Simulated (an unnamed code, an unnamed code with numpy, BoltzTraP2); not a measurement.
# AgBr: electron mobility, acoustic against temperature, fitted and tested on a withheld row

The database entry behind the starting cell lists a pressure of 9.0 GPa, so it need not match the best structure at ambient conditions.

System: AgBr, 2 Ag and 2 Br in the cell, space group P2_1/m. Cell as run: a = 3.949, b = 3.921, c = 5.523 Å, angles 90.0, 99.8, 90.0°, 4 atoms. From the study “AgBr: polar coupling, polarons and model mobilities”.

Method: DFT PBEsol+D3(BJ), scalar-relativistic, plane waves, PAW (unnamed code). Settings shared by all rows: cutoff 420 eV. The relaxation-time mobilities include in-scattering, computed again from the inputs after a first pass without it. The continuum model cannot tell whether a carrier traps itself on a few atoms, as holes do in many halides and oxides. Two models stand side by side: the polaron model dresses the carrier and counts polar modes alone, while the relaxation-time model keeps the bare mass and adds acoustic and impurity scattering, so their mobilities need not agree. Hellwarth's formula also reads low where kT is well under the phonon energy, by about 3kT/2ħω. These are closed-form models on parabolic, isotropic bands, good for trends.

Models at n = N_ionised = 1e16 cm^-3; no intervalley or optical deformation scattering.

Results; the value marked ? is withheld:

```
temperature (K)  electron mobility, acoustic (cm²/Vs)
            100                                101000
            150                                 55000
            200                                 35700
            300                                 19500
            400                                     ?
            500                                  9050
            700                                  5460
```

What electron mobility, acoustic should the row at temperature = 400 K hold? Fit a suitable law to the other rows.

**Law.** Phonon-limited mobilities often follow a power of the temperature over a limited range, a straight line of ln μ against ln T. Only rows from 200 K up are used. In symbols, ln μ = c0 + c1 ln T, with electron mobility, acoustic in cm²/Vs.

**Fit.** Least squares on 4 rows: the means are 5.94195 for ln T and 9.5192 for ln μ; the sums about the means are Sxx = 0.916402 and Sxy = -1.37398. So c1 = Sxy/Sxx = -1.4993 and c0 = 9.5192 − c1 × 5.94195 = 18.428.

```
temperature (K)    ln T     ln μ  computed      fit  computed − fit
            200  5.2983  10.4829     35700  35748.3           -48.3
            300  5.7038   9.8782     19500  19463.4            36.6
            500  6.2146   9.1105      9050   9049.4             0.6
            700  6.5511   8.6052      5460   5464.0            -4.0
```

The exponent is c1 = -1.5, so μ goes as T^-1.5 over this range. This recovers the T^(−3/2) law that the deformation-potential formula has built in.

**Prediction.** At temperature = 400 K, ln T = 5.9915, the fit gives ln μ = 9.4449, so the law predicts 12644.1 cm²/Vs. The computed value is 12600 cm²/Vs, 44.1 below the prediction (0.3 % of it). The row lies between fitted rows, so this is an interpolation.

Wall times in the study that this comes from, which may hold more runs than are used here (PBEsol+D3(BJ), AgBr, 4 atoms), all on 2 threads of Intel Xeon Platinum 8488C (Sapphire Rapids), shared host:

| program | run | k-mesh | cutoff | dense mesh | runs | wall time |
| --- | --- | --- | --- | --- | --- | --- |
| unnamed code | SCF | 6×4×4 | 420 eV | – | 1 | 1.7 s |
| unnamed code | cell relaxation | 6×6×4 | 420 eV | – | 1 | 15 s |
| unnamed code | cell relaxation | 10×10×8 | 420 eV | – | 2 | 51 to 62 s each |
| unnamed code | SCF, dense-mesh levels and bands, from a saved state | 10×10×8 | 420 eV | 12×12×8 | 1 | 20 s |
| unnamed code | SCF and states at listed k-points, from a saved state | 10×10×8 | 420 eV | – | 3 | 9.1 to 14 s each |
| BoltzTraP2 | BoltzTraP2 interpolation and integration | – | – | 12×12×8 | 1 | 4.6 s |
| unnamed code | relaxation of atoms and states at listed k-points | 8×8×6 | 420 eV | – | 8 | 17 to 23 s each |
| unnamed code | SCF | 8×8×6 | 420 eV | – | 2 | 4.9 to 28 s each |
| unnamed code | DFPT phonons | 10×10×8 | 420 eV | – | 1 | 7.4 min |

[Launcher and loader lines and one remark on files are left out of these logs.]

[Logs are printed without paths, hosts, clocks, repeated set-up lines and the standing remarks that a program may print on its own settings, such as how far it seeks lower states.]

[Hosts, paths, dates, database ids (printed as entryN), source tags and the programs' standing remarks are cut or masked in the printed files.]
